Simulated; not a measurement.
**Collinear magnetic orders of hypothetical LiCo2O2**

Does hypothetical LiCo2O2 prefer parallel or opposed moments?

Main program and level: unnamed code; PBE with U = 3.5 eV on Co d; plane-wave spin-polarised DFT, collinear, default PAW files, relaxation of atoms and cell.

In doubt: warnings of the run leave room for a lower electronic state (step 2), so energies may not be the lowest and differences between runs may mislead.

## (1) Set-up

Symmetry: I4/mmm, No. 139, tetragonal system. Conventional cell: a = 3.104 Å, b = 3.104 Å, c = 11.053 Å, α = 90.00°, β = 90.00°, γ = 90.00°. Li has 8 O at 2.79 Å and 4 Li at 3.10 Å nearest. Co has 4 O at 1.87 Å nearest. Nearest to O lie 4 Co at 1.87 Å. invented: RbCo2Se2 (I4/mmm) with Li for Rb, O for Se. Farther neighbours and most contacts between anions are not listed.

## (2) A first, coarse relaxation

Cell and atoms are relaxed together, until forces and stress fall under their thresholds.

Contents of input.yaml:

```yaml
crystal:
  lattice:
    - [-1.551766, 1.551766, 5.526734]
    - [1.551766, -1.551766, 5.526734]
    - [1.551766, 1.551766, -5.526734]
  atoms:
    - { symbol: Li, position: [0.0, 0.0, 0.0] }
    - { symbol: Co, position: [0.75, 0.25, 0.5], spin: 3.0 }
    - { symbol: Co, position: [0.25, 0.75, 0.5], spin: 3.0 }
    - { symbol: O, position: [0.344085, 0.344085, 0.0] }
    - { symbol: O, position: [0.655915, 0.655915, 0.0] }
magnetization:
  spin_polarized: true
kpoints:
  mp_grid: { grid: [8, 8, 8] }
hamiltonian:
  xc: pbe
  hubbard: { sites: [{ species: Co, l: d, u_eff: 3.5 }] }
scf:
  occupations: { method: fermi_dirac, width: 0.1 }
  lower_state_search: "off"
relax:
  adjacent_minimum: "off"
  f_tol: 0.05
  max_steps: 40
  cell: { stress_tol: 0.5 }
```

Started as:

```
dft run input.yaml --threads 2 --pin off --max-ram 5120MiB --backend cpu --events-out ev --progress --plain --runs-dir out
```

Numbers of over 12 decimals in the logs are rounded to 6 here.

Log:

```text
basis.fft_grid_basis auto: the FFT boxes are laid along the combinations [[1, 0, 1], [0, 1, 1], [0, 0, 1]] of the cell's own vectors, 3.104, 3.104 and 5.946 Å long. The dense box has 24×24×40 points. Along the cell's own vectors, as sized, it would have 40×40×40, 2.78 times as many. Of the 16 symmetry operations that the crystal satisfies within crystal.symmetry.tolerance (time reversal apart; of a slab, those that k [...]
Li: projections on atomic orbitals take those of the free atom 1s2 2s1, of charge +0.00 (hamiltonian.pseudopotentials.projection_atoms); the dataset's partial waves leave at most 8.9e-11 of an orbital's norm unspanned inside its sphere
Co: projections on atomic orbitals take those of the free atom [Ne] 3s2 3p6 3d7 4s2, of charge +0.00 (hamiltonian.pseudopotentials.projection_atoms); the dataset's partial waves leave at most 1.4e-6 of an orbital's norm unspanned inside its sphere
O: projections on atomic orbitals take those of the free atom [He] 2s2 2p4, of charge +0.00 (hamiltonian.pseudopotentials.projection_atoms); the dataset's partial waves leave at most 1.9e-8 of an orbital's norm unspanned inside its sphere
Engine: dft, aarch64-unknown-linux-gnu
Pseudopotentials: kind: paw
Pseudopotential: Li, paw, valence charge 3, recommended cutoff 420 eV (normal), Li.paw
Pseudopotential: Co, paw, valence charge 17, recommended cutoff 420 eV (normal), Co.paw
Pseudopotential: O, paw, valence charge 6, recommended cutoff 420 eV (normal), O.paw
Functional definition: PBE
  parameter kappa = 0.804
  parameter beta = 0.066725
  exchange = pbe_x(kappa = kappa, mu = beta*pi^2/3)
  correlation = pbe_c(beta = beta)
Crystal: 5 atoms, lattice volume = 53.233 Å³
Basis set: ecut = 420 eV, 1039 PW (Γ), FFT grids on a1+a3, a2+a3, a3, exchange–correlation on 48×48×80 points (8 copies of the dense FFT grid, shifted against one another)
Bands: 33, of which v1, the nominal top of the filled ones, is band 25 counted from 1 (24 counted from 0)
Symmetry: 16 space group operations
Space group: I4/mmm (ITA 139), of the structure as read, at distance tolerance 3.8e-5 Å
Magnetic group: BNS 139.531 (UNI 1191), of the structure as read, at distance tolerance 3.8e-5 Å
k-points: 59 of 512
Non-local potential: Li, projectors of the file, l = 0: 3, l = 1: 2, l = 2: 1
Non-local potential: Co, projectors of the file, l = 0: 3, l = 1: 2, l = 2: 3, l = 3: 1
Non-local potential: O, projectors of the file, l = 0: 2, l = 1: 2, l = 2: 1
PAW form: soft (Blöchl's): semilocal exchange-correlation on the pseudo side does not see the compensation charge
PAW one-centre angular grid: Li, 110 points (default); XC on 64 Gauss nodes
PAW one-centre angular grid: Co, 590 points (default); XC on 64 Gauss nodes
PAW one-centre angular grid: O, 110 points (default); XC on 64 Gauss nodes
Initial density: superposition of atomic densities (chi_scale 0.1, normalization cell, long waves kept (reshape's long-wave potential 0.17 eV rms))
Starting moments: Σ|m| = 6 μB on 2 of 5 sites
Initial wavefunctions: pseudopotential atomic-orbital guess
Functional: x = pbe(κ = 0.804, μ = 0.219515), c = pbe(β = 0.066725)
SCF iter   1: F=—  HF=-11592.388025 eV  |F-HF|=—  |Δ(HF+E_count)|=         —  Δρ=3.63e-1 (↑8.19e-2 ↓3.63e-1)  dr2=8.70e1  dr2_m=1.18e1  M=2.786 μB ∫|m|=2.799 μB  β_m=0.30  ethr=3.10e-3  ⟨swp⟩=5.7  Hψ=15198  notcnv=0
preconditioner: auto → Kerker (q_TF=auto, 2.691 Å⁻¹)  [metal: Δε(μ)=0.022 eV  Ē_g=13.316 eV  σ=0.100 eV  W_gap=0.06  n_scr=20 (ndim 8)  ℏωp=28.3 eV  f_vac=0.083  D(μ)=2.52/eV (n_scr^D=24)]
spin=Collinear: Kerker preconditioning applied to the charge; magnetization (m = ρ↑ − ρ↓) channel mixes plain (no charge-response kernel on spin).
[...]
relax step   4: F+E_penalty+E_count = -11586.17359814 eV  Δ(F+E_penalty+E_count) = -1.019e-1 eV  max|allowed force component| = 2.852e-1 eV/Å  Δτ_max = 0.0067 Å  P = +0.402 GPa  Ω = 62.050 Å³  energy of the carried Pulay correction = -2.847e-2 eV  (7 SCF iters, dr2 threshold 5.00e-7 eV, accepted)
[...]
relax step   6: F+E_penalty+E_count = -11586.19019119 eV  Δ(F+E_penalty+E_count) = -6.790e-3 eV  max|allowed force component| = 8.237e-3 eV/Å  Δτ_max = 0.0281 Å  P = +0.118 GPa  Ω = 61.384 Å³  energy of the carried Pulay correction = -2.647e-2 eV  (7 SCF iters, dr2 threshold 5.00e-7 eV, accepted)
[...]
relax step   8: F+E_penalty+E_count = -11586.34324262 eV  Δ(F+E_penalty+E_count) = -3.387e-2 eV  max|allowed force component| = 2.265e-2 eV/Å  Δτ_max = 0.0418 Å  P = +1.732 GPa  Ω = 63.125 Å³  energy of the carried Pulay correction = -5.702e-3 eV  (8 SCF iters, dr2 threshold 5.00e-7 eV, accepted)
[...]
relax step  10: F+E_penalty+E_count = -11586.36550827 eV  Δ(F+E_penalty+E_count) = -1.747e-2 eV  max|allowed force component| = 9.824e-5 eV/Å  Δτ_max = 0.0000 Å  P = +0.096 GPa  Ω = 65.415 Å³  stress off target by 2.44e-1 GPa  SCF on the basis re-selected at this cell (its energy is not comparable with the rows above)  (8 SCF iters)
basis re-selected at this cell: Δ(F+E_penalty+E_count) = -1.747e-2 eV, ΔP = +0.031 GPa vs the last step (what re-selecting the basis moved, of the pressure what is left beyond the Pulay correction that the steps carried, after the strain that the cell walked since its last selection, with what the two solves' SCF thresholds leave and, on support functions, any second-order correction that the steps lacked; it is no m [...]
SCF converged after 8 iterations
Magnetization: 5.2258 μB (27.1129 up, 21.8871 down)
Absolute magnetization: 5.3644 μB (∫|ρ↑−ρ↓|, with the PAW one-centre terms)
Spin contamination: 0.0849 ħ² per cell (⟨S²⟩ above its minimum at these occupations)
Per-site moments (μB) at R_I (Å): [(-0.022801, 1.203815), (2.284728, 0.861528), (2.284728, 0.861528), (0.201568, 0.861528), (0.201568, 0.861528)]
Free energy (F): -11586.365508 eV
Harris-Foulkes:  -11586.365508 eV  (|F-HF|=8.00e-11)
Internal energy: -11586.305245 eV  (E = F + TS)
E sigma→0 (E₀):  -11586.335377 eV
Entropy (-TS):   -0.060263 eV (-12.053 meV/atom)
Fermi energy:    8.443000 eV
--- Per-component energies (eV) ---
  E_band       = -960.660213
  E_kinetic    = 1258.510082
  E_local      = -10501.114821  (includes V_loc(G=0)·N_el)
  E_nonlocal   = 996.400431
  E_hartree    = 4492.773707
  E_xc         = -468.330783
  E_vxc        = -601.709583  (∫ρ·V_xc dr)
  E_hubbard    = 2.041222  (on-site DFT+U / exact-exchange correction)
  E_vhub       = -22.291903  (the Hubbard potential's part of the band-sum identity)
  E_paw        = -3377.352775  (= ΣΔE_a)
  E_vpaw       = -1076.009620  (= ΣTr[D̂ρ^β])
  E_aug_tail   = 0.004818  (compensation charges beyond the density's cutoff)
  E_ewald      = -3989.237127
  E_smearing   = -0.060263  (= −TS)
  E_closure    = -0.000000  (closes the sum)
  Σ components = -11586.365508   (vs F -11586.365508, Δ=0.00e0)
--- Forces (eV/Å), atoms counted from 1 ---
  atom   1  Li     0.00000000     0.00000000    -0.00000000
  atom   2  Co    -0.00000000    -0.00000000     0.00000000
  atom   3  Co     0.00000000    -0.00000000    -0.00000000
  atom   4  O     -0.00000000    -0.00000000    -0.00009824
  atom   5  O      0.00000000    -0.00000000     0.00009824
  max |Σ_I F_I| component: 2.04e-17 eV/Å
--- Stress (GPa, compression-positive) ---
        0.244091      -0.000000       0.000000
       -0.000000       0.244091      -0.000000
        0.000000      -0.000000      -0.200651
  P = ⅓ Tr σ = 0.0958 GPa (0.958 kbar)
Occupation matrices written to <dir>
--- Relaxed structure (8 steps of the walk, 8 accepted, 2 SCFs on fresh bases) ---
  F+E_penalty+E_count = -11586.36550827 eV   max|allowed force component| = 9.824e-5 eV/Å   (the final SCF, on the basis selected at the relaxed cell)
  cell:  # Å, volume = 65.4146 Å³
    - [-1.768988, 1.768988, 5.225950]
    - [1.768988, -1.768988, 5.225950]
    - [1.768988, 1.768988, -5.225950]
  atoms:
    - { symbol: Li, position: [0, 0, 0] }
    - { symbol: Co, position: [0.750000, 0.25, 0.500000] }
    - { symbol: Co, position: [0.25, 0.750000, 0.500000] }
    - { symbol: O, position: [0.356228, 0.356228, 0] }
    - { symbol: O, position: [0.643772, 0.643772, 0] }
```

Elapsed: 2.6 min, on 2 threads of Arm Neoverse V1, shared host; peak memory 0.81 GiB.

Relaxation path:

```tsv
step	energy less that of the first step (eV)	largest force component (eV/Å)	pressure (GPa)	volume (Å³)
1	0.0000	6.3103	48.49	53.23
2	-1.5831	3.5693	30.29	53.80
3	-2.5752	1.0080	8.43	59.69
4	-2.6772	0.2852	0.40	62.05
5	-2.6870	0.2002	0.68	61.55
6	-2.6938	0.0082	0.12	61.38
7*	-2.8129	0.0066	3.02	61.38
8	-2.8468	0.0226	1.73	63.13
9	-2.8516	0.0021	0.06	65.41
10*	-2.8691	0.0001	0.10	65.41
```

Relaxation steps marked * repeat the geometry before them on a plane-wave basis chosen anew for their cell, so energy and pressure can jump there.

The run keeps the 16 symmetry operations that it works with, so distortions that break them were not tested.

```tsv
cell as run	before	after	change
a (Å)	5.946	5.794	-2.6 %
b (Å)	5.946	5.794	-2.6 %
c (Å)	5.946	5.794	-2.6 %
α (°)	149.75	144.45	-3.5 %
β (°)	149.75	144.45	-3.5 %
γ (°)	43.31	51.16	+18.1 %
volume (Å³/atom)	10.65	13.08	+22.9 %
```

The atoms that moved most (Å, as changes of fractional coordinates times the final cell):

```tsv
atom	dx	dy	dz	length
O4	0.000	0.000	0.127	0.127
O5	0.000	0.000	-0.127	0.127
```

The relaxation ends with a largest force component of 9.8e-5 eV/Å and a pressure of 0.10 GPa.

## (3) Relaxing the structure

This relaxation starts from the cell in which the run before ended, with a plane-wave basis chosen for that cell.

input.yaml, the sections that differ from step 2:

```yaml
crystal:
  lattice:
    - [-1.76898758, 1.76898758, 5.22594978]
    - [1.76898758, -1.76898758, 5.22594978]
    - [1.76898758, 1.76898758, -5.22594978]
  atoms:
    - { symbol: Li, position: [0.0, 0.0, 0.0] }
    - { symbol: Co, position: [0.75, 0.25, 0.5], spin: 3.0 }
    - { symbol: Co, position: [0.25, 0.75, 0.5], spin: 3.0 }
    - { symbol: O, position: [0.35622822, 0.35622822, 0.0] }
    - { symbol: O, position: [0.64377178, 0.64377178, 0.0] }
kpoints:
  mp_grid: { grid: [12, 12, 12] }
relax:
  adjacent_minimum: "off"
  f_tol: 0.01
  max_steps: 60
  cell: {}
# magnetization, hamiltonian, scf: as in step 2
```

Log:

```text
[...]
Crystal: 5 atoms, lattice volume = 65.415 Å³
Basis set: ecut = 420 eV, 1297 PW (Γ), FFT grids on a1+a3, a2+a3, a3, exchange–correlation on 48×48×80 points (8 copies of the dense FFT grid, shifted against one another)
Bands: 33, of which v1, the nominal top of the filled ones, is band 25 counted from 1 (24 counted from 0)
Symmetry: 16 space group operations
[...]
k-points: 163 of 1728
[...]
Starting moments: Σ|m| = 6 μB on 2 of 5 sites
[...]
SCF iter   1: F=—  HF=-11598.287281 eV  |F-HF|=—  |Δ(HF+E_count)|=         —  Δρ=4.36e-1 (↑1.23e-1 ↓4.36e-1)  dr2=1.66e2  dr2_m=2.07e1  M=1.542 μB ∫|m|=1.563 μB  β_m=0.30  ethr=3.10e-3  ⟨swp⟩=5.5  Hψ=40414  notcnv=0
[...]
SCF iter  15: F=-11586.365639 eV  HF=-11586.365639 eV  |F-HF|=6.02e-9  |Δ(HF+E_count)|=   1.53e-7  Δρ=3.38e-6 (↑2.50e-6 ↓3.38e-6)  dr2=3.25e-8  dr2_m=5.64e-10  M=5.232 μB ∫|m|=5.371 μB  ethr=2.04e-10  ⟨swp⟩=2.9  Hψ=38239  notcnv=0
SCF 1 converged in 15 iterations: F = -11586.365639 eV  dr2 = 3.25e-8
[...]
relax step   1: F+E_penalty+E_count = -11586.36563867 eV  Δ(F+E_penalty+E_count) = +0.000e0 eV  max|allowed force component| = 2.876e-4 eV/Å  Δτ_max = 0.0000 Å  P = +0.124 GPa  Ω = 65.415 Å³  (15 SCF iters, dr2 threshold 1.00e-7 eV, accepted)
[...]
relax step   2: F+E_penalty+E_count = -11586.36620342 eV  Δ(F+E_penalty+E_count) = -5.647e-4 eV  max|allowed force component| = 1.734e-2 eV/Å  Δτ_max = 0.0019 Å  P = +0.083 GPa  Ω = 65.308 Å³  energy of the carried Pulay correction = +3.118e-4 eV  (5 SCF iters, dr2 threshold 1.98e-7 eV, accepted)
[...]
relax step   4: F+E_penalty+E_count = -11586.36570448 eV  Δ(F+E_penalty+E_count) = +2.399e-4 eV  max|allowed force component| = 7.582e-3 eV/Å  Δτ_max = 0.0033 Å  P = -0.048 GPa  Ω = 65.580 Å³  energy of the carried Pulay correction = -4.301e-4 eV  (6 SCF iters, dr2 threshold 1.53e-8 eV, accepted)
[...]
relax step   6: F+E_penalty+E_count = -11586.36574833 eV  Δ(F+E_penalty+E_count) = -4.385e-5 eV  max|allowed force component| = 7.353e-5 eV/Å  Δτ_max = 0.0008 Å  P = +0.000 GPa  Ω = 65.568 Å³  energy of the carried Pulay correction = -3.939e-4 eV  (9 SCF iters, accepted)
[...]
relax step   7: F+E_penalty+E_count = -11586.36619680 eV  Δ(F+E_penalty+E_count) = -4.485e-4 eV  max|allowed force component| = 9.634e-5 eV/Å  Δτ_max = 0.0000 Å  P = +0.010 GPa  Ω = 65.568 Å³  stress off target by 2.30e-2 GPa  SCF on the basis re-selected at this cell (its energy is not comparable with the rows above)  (8 SCF iters)
[...]
SCF converged after 8 iterations
Magnetization: 5.2362 μB (27.1181 up, 21.8819 down)
Absolute magnetization: 5.3725 μB (∫|ρ↑−ρ↓|, with the PAW one-centre terms)
[...]
Per-site moments (μB) at R_I (Å): [(-0.023267, 1.206527), (2.287348, 0.861275), (2.287348, 0.861275), (0.201677, 0.861275), (0.201677, 0.861275)]
Free energy (F): -11586.366197 eV
[...]
Internal energy: -11586.306569 eV  (E = F + TS)
E sigma→0 (E₀):  -11586.336383 eV
Entropy (-TS):   -0.059628 eV (-11.926 meV/atom)
Fermi energy:    8.429308 eV
[...]
--- Forces (eV/Å), atoms counted from 1 ---
  atom   1  Li    -0.00000000     0.00000000     0.00000000
  atom   2  Co    -0.00000000     0.00000000     0.00000000
  atom   3  Co     0.00000000     0.00000000    -0.00000000
  atom   4  O     -0.00000000     0.00000000    -0.00009634
  atom   5  O     -0.00000000     0.00000000     0.00009634
  max |Σ_I F_I| component: 6.07e-18 eV/Å
--- Stress (GPa, compression-positive) ---
        0.023041      -0.000000       0.000000
        0.000000       0.023041      -0.000000
        0.000000       0.000000      -0.014637
  P = ⅓ Tr σ = 0.0105 GPa (0.105 kbar)
Occupation matrices written to <dir>
--- Relaxed structure (6 steps of the walk, 5 accepted, 1 SCFs on fresh bases) ---
[...]
cell:  # Å, volume = 65.5677 Å³
    - [-1.774421, 1.774421, 5.206153]
    - [1.774421, -1.774421, 5.206153]
    - [1.774421, 1.774421, -5.206153]
  atoms:
    - { symbol: Li, position: [0, 0, 0] }
    - { symbol: Co, position: [0.750000, 0.250000, 0.500000] }
    - { symbol: Co, position: [0.250000, 0.750000, 0.500000] }
    - { symbol: O, position: [0.355684, 0.355684, 0] }
    - { symbol: O, position: [0.644316, 0.644316, 0] }
```

The job ended after 2.4 min (2 threads; peak memory 0.92 GiB).

Step by step:

```tsv
step	energy less that of the first step (eV)	largest force component (eV/Å)	pressure (GPa)	volume (Å³)
1	0.0000	0.0003	0.12	65.41
2	-0.0006	0.0173	0.08	65.31
3	-0.0003	0.0156	-0.02	65.47
4	-0.0001	0.0076	-0.05	65.58
5	-0.0003	0.0278	0.21	65.47
6	-0.0001	0.0001	0.00	65.57
7*	-0.0006	0.0001	0.01	65.57
```

Relaxation steps marked * repeat the geometry before them on a plane-wave basis chosen anew for their cell, so energy and pressure can jump there. Relaxation step 5 was tried and not accepted.

Forces are held to the 16 operations that the run works with; a distortion that breaks them can't arise in this run.

```tsv
conventional cell, symmetrised	before	after	change
a (Å)	3.538	3.549	+0.3 %
b (Å)	3.538	3.549	+0.3 %
c (Å)	10.452	10.412	-0.4 %
volume (Å³/atom)	13.08	13.11	+0.2 %
```

## (4) Run 1 (ferro ++)

The density is converged from the given moments; the state reached depends on that start.

All moments start parallel, the simplest order.

input.yaml, the sections that differ from step 3:

```yaml
crystal:
  lattice:
    - [-1.77442062, 1.77442062, 5.2061529]
    - [1.77442062, -1.77442062, 5.2061529]
    - [1.77442062, 1.77442062, -5.2061529]
  atoms:
    - { symbol: Li, position: [0.0, 0.0, 0.0] }
    - { symbol: Co, position: [0.75, 0.25, 0.5], spin: 3.0 }
    - { symbol: Co, position: [0.25, 0.75, 0.5], spin: 3.0 }
    - { symbol: O, position: [0.35568437, 0.35568437, 0.0] }
    - { symbol: O, position: [0.64431563, 0.64431563, 0.0] }
scf:
  occupations: { method: fermi_dirac, width: 0.1 }
checkpoint:
  write: ground.run
  compress: false
  write_wavefunctions: false
  write_every: 100000
# magnetization, kpoints, hamiltonian: as in step 3
# relax: removed
```

Log:

```text
[...]
Crystal: 5 atoms, lattice volume = 65.568 Å³
Basis set: ecut = 420 eV, 1297 PW (Γ), FFT grids on a1+a3, a2+a3, a3
Bands: 33, of which v1, the nominal top of the filled ones, is band 25 counted from 1 (24 counted from 0)
Symmetry: 16 space group operations
[...]
k-points: 163 of 1728
[...]
Starting moments: Σ|m| = 6 μB on 2 of 5 sites
[...]
SCF iter   1: F=—  HF=-11598.160098 eV  |F-HF|=—  |Δ(HF+E_count)|=         —  Δρ=4.31e-1 (↑1.25e-1 ↓4.31e-1)  dr2=1.66e2  dr2_m=1.96e1  M=1.571 μB ∫|m|=1.585 μB  β_m=0.30  ethr=3.10e-3  ⟨swp⟩=5.5  Hψ=40466  notcnv=0
[...]
SCF iter   4: F=—  HF=-11585.289737 eV  |F-HF|=—  |Δ(HF+E_count)|=   3.36e-1  Δρ=4.43e-2 (↑8.77e-3 ↓4.43e-2)  dr2=1.95e0  dr2_m=2.67e-1  M=5.031 μB ∫|m|=5.187 μB  β_m=0.30  ethr=3.10e-3  ⟨swp⟩=2.2  Hψ=22111  notcnv=0  defer=402
[...]
spin-set hold released at iteration 4 (site moments contracting): the magnetisation degrees of freedom join the quasi-Newton model from the next iteration; the mixer history was flushed
SCF iter   5: F=—  HF=-11585.322795 eV  |F-HF|=—  |Δ(HF+E_count)|=   3.31e-2  Δρ=1.54e-2 (↑1.38e-2 ↓1.54e-2)  dr2=4.04e-1  dr2_m=3.08e-2  M=5.149 μB ∫|m|=5.359 μB  β_m=0.33  ethr=3.10e-3  ⟨swp⟩=2.1  Hψ=15548  notcnv=0  defer=404
[...]
SCF iter  17: F=-11586.366252 eV  HF=-11586.366252 eV  |F-HF|=1.20e-10  |Δ(HF+E_count)|=   1.04e-7  Δρ=3.76e-6 (↑3.76e-6 ↓3.74e-6)  dr2=5.48e-8  dr2_m=1.73e-10  M=5.236 μB ∫|m|=5.375 μB  ethr=2.04e-10  ⟨swp⟩=2.7  Hψ=24042  notcnv=0
SCF 1 converged in 17 iterations: F = -11586.366252 eV  dr2 = 5.48e-8
[...]
Symmetry: 8 space group operations
k-points: 280 of 1728
[...]
SCF iter   5: F=-11586.366577 eV  HF=-11586.366577 eV  |F-HF|=1.42e-8  |Δ(HF+E_count)|=  1.49e-10  Δρ=5.80e-6 (↑1.74e-6 ↓5.80e-6)  dr2=1.95e-8  dr2_m=3.52e-9  M=5.233 μB ∫|m|=5.367 μB  ethr=3.91e-11  ⟨swp⟩=1.0  Hψ=53415  notcnv=0
SCF 2 converged in 5 iterations: F = -11586.366577 eV  dr2 = 1.95e-8
an SCF along what the orbitals of the run's state read of its open shells (or to have them read: on a GPU, or by another smearing), with 8 of the crystal's symmetry operations given up (280 k-points in place of 163), reached no lower state that the run goes on to. This is no proof of a minimum
SCF converged after 17 iterations
Magnetization: 5.2362 μB (27.1181 up, 21.8819 down)
Absolute magnetization: 5.3724 μB (∫|ρ↑−ρ↓|, with the PAW one-centre terms)
[...]
Per-site moments (μB) at R_I (Å): [(-0.023269, 1.206527), (2.287337, 0.861275), (2.287337, 0.861275), (0.201685, 0.861275), (0.201685, 0.861275)]
Free energy (F): -11586.366252 eV
[...]
Internal energy: -11586.306626 eV  (E = F + TS)
E sigma→0 (E₀):  -11586.336439 eV
Entropy (-TS):   -0.059626 eV (-11.925 meV/atom)
Fermi energy:    8.429321 eV
[...]
Occupation matrices written to <dir>
```

It took 3.5 min on 2 threads; peak memory 3 GiB.

Site moment by atom:

```tsv
atom	site moment (μB)
Li1	-0.02
Co2	2.29
Co3	2.29
O4	0.20
O5	0.20
```

The run ends ferromagnetic, with moments up to 2.29 μB.

(Continued in part 2 of 2.)

[Logs and program files are shortened in this print: banners, set-up blocks, solver, clock and traceback lines can be left out without a mark of their own.]

[Logs are printed without paths, hosts, clocks, repeated set-up lines and the standing remarks that a program may print on its own settings, such as how far it seeks lower states.]

[Hosts, paths, dates, database ids (printed as entryN), source tags and the programs' standing remarks are cut or masked in the printed files.]

[Where a cell is said to come from a database of computed structures, the database is the Materials Project.]
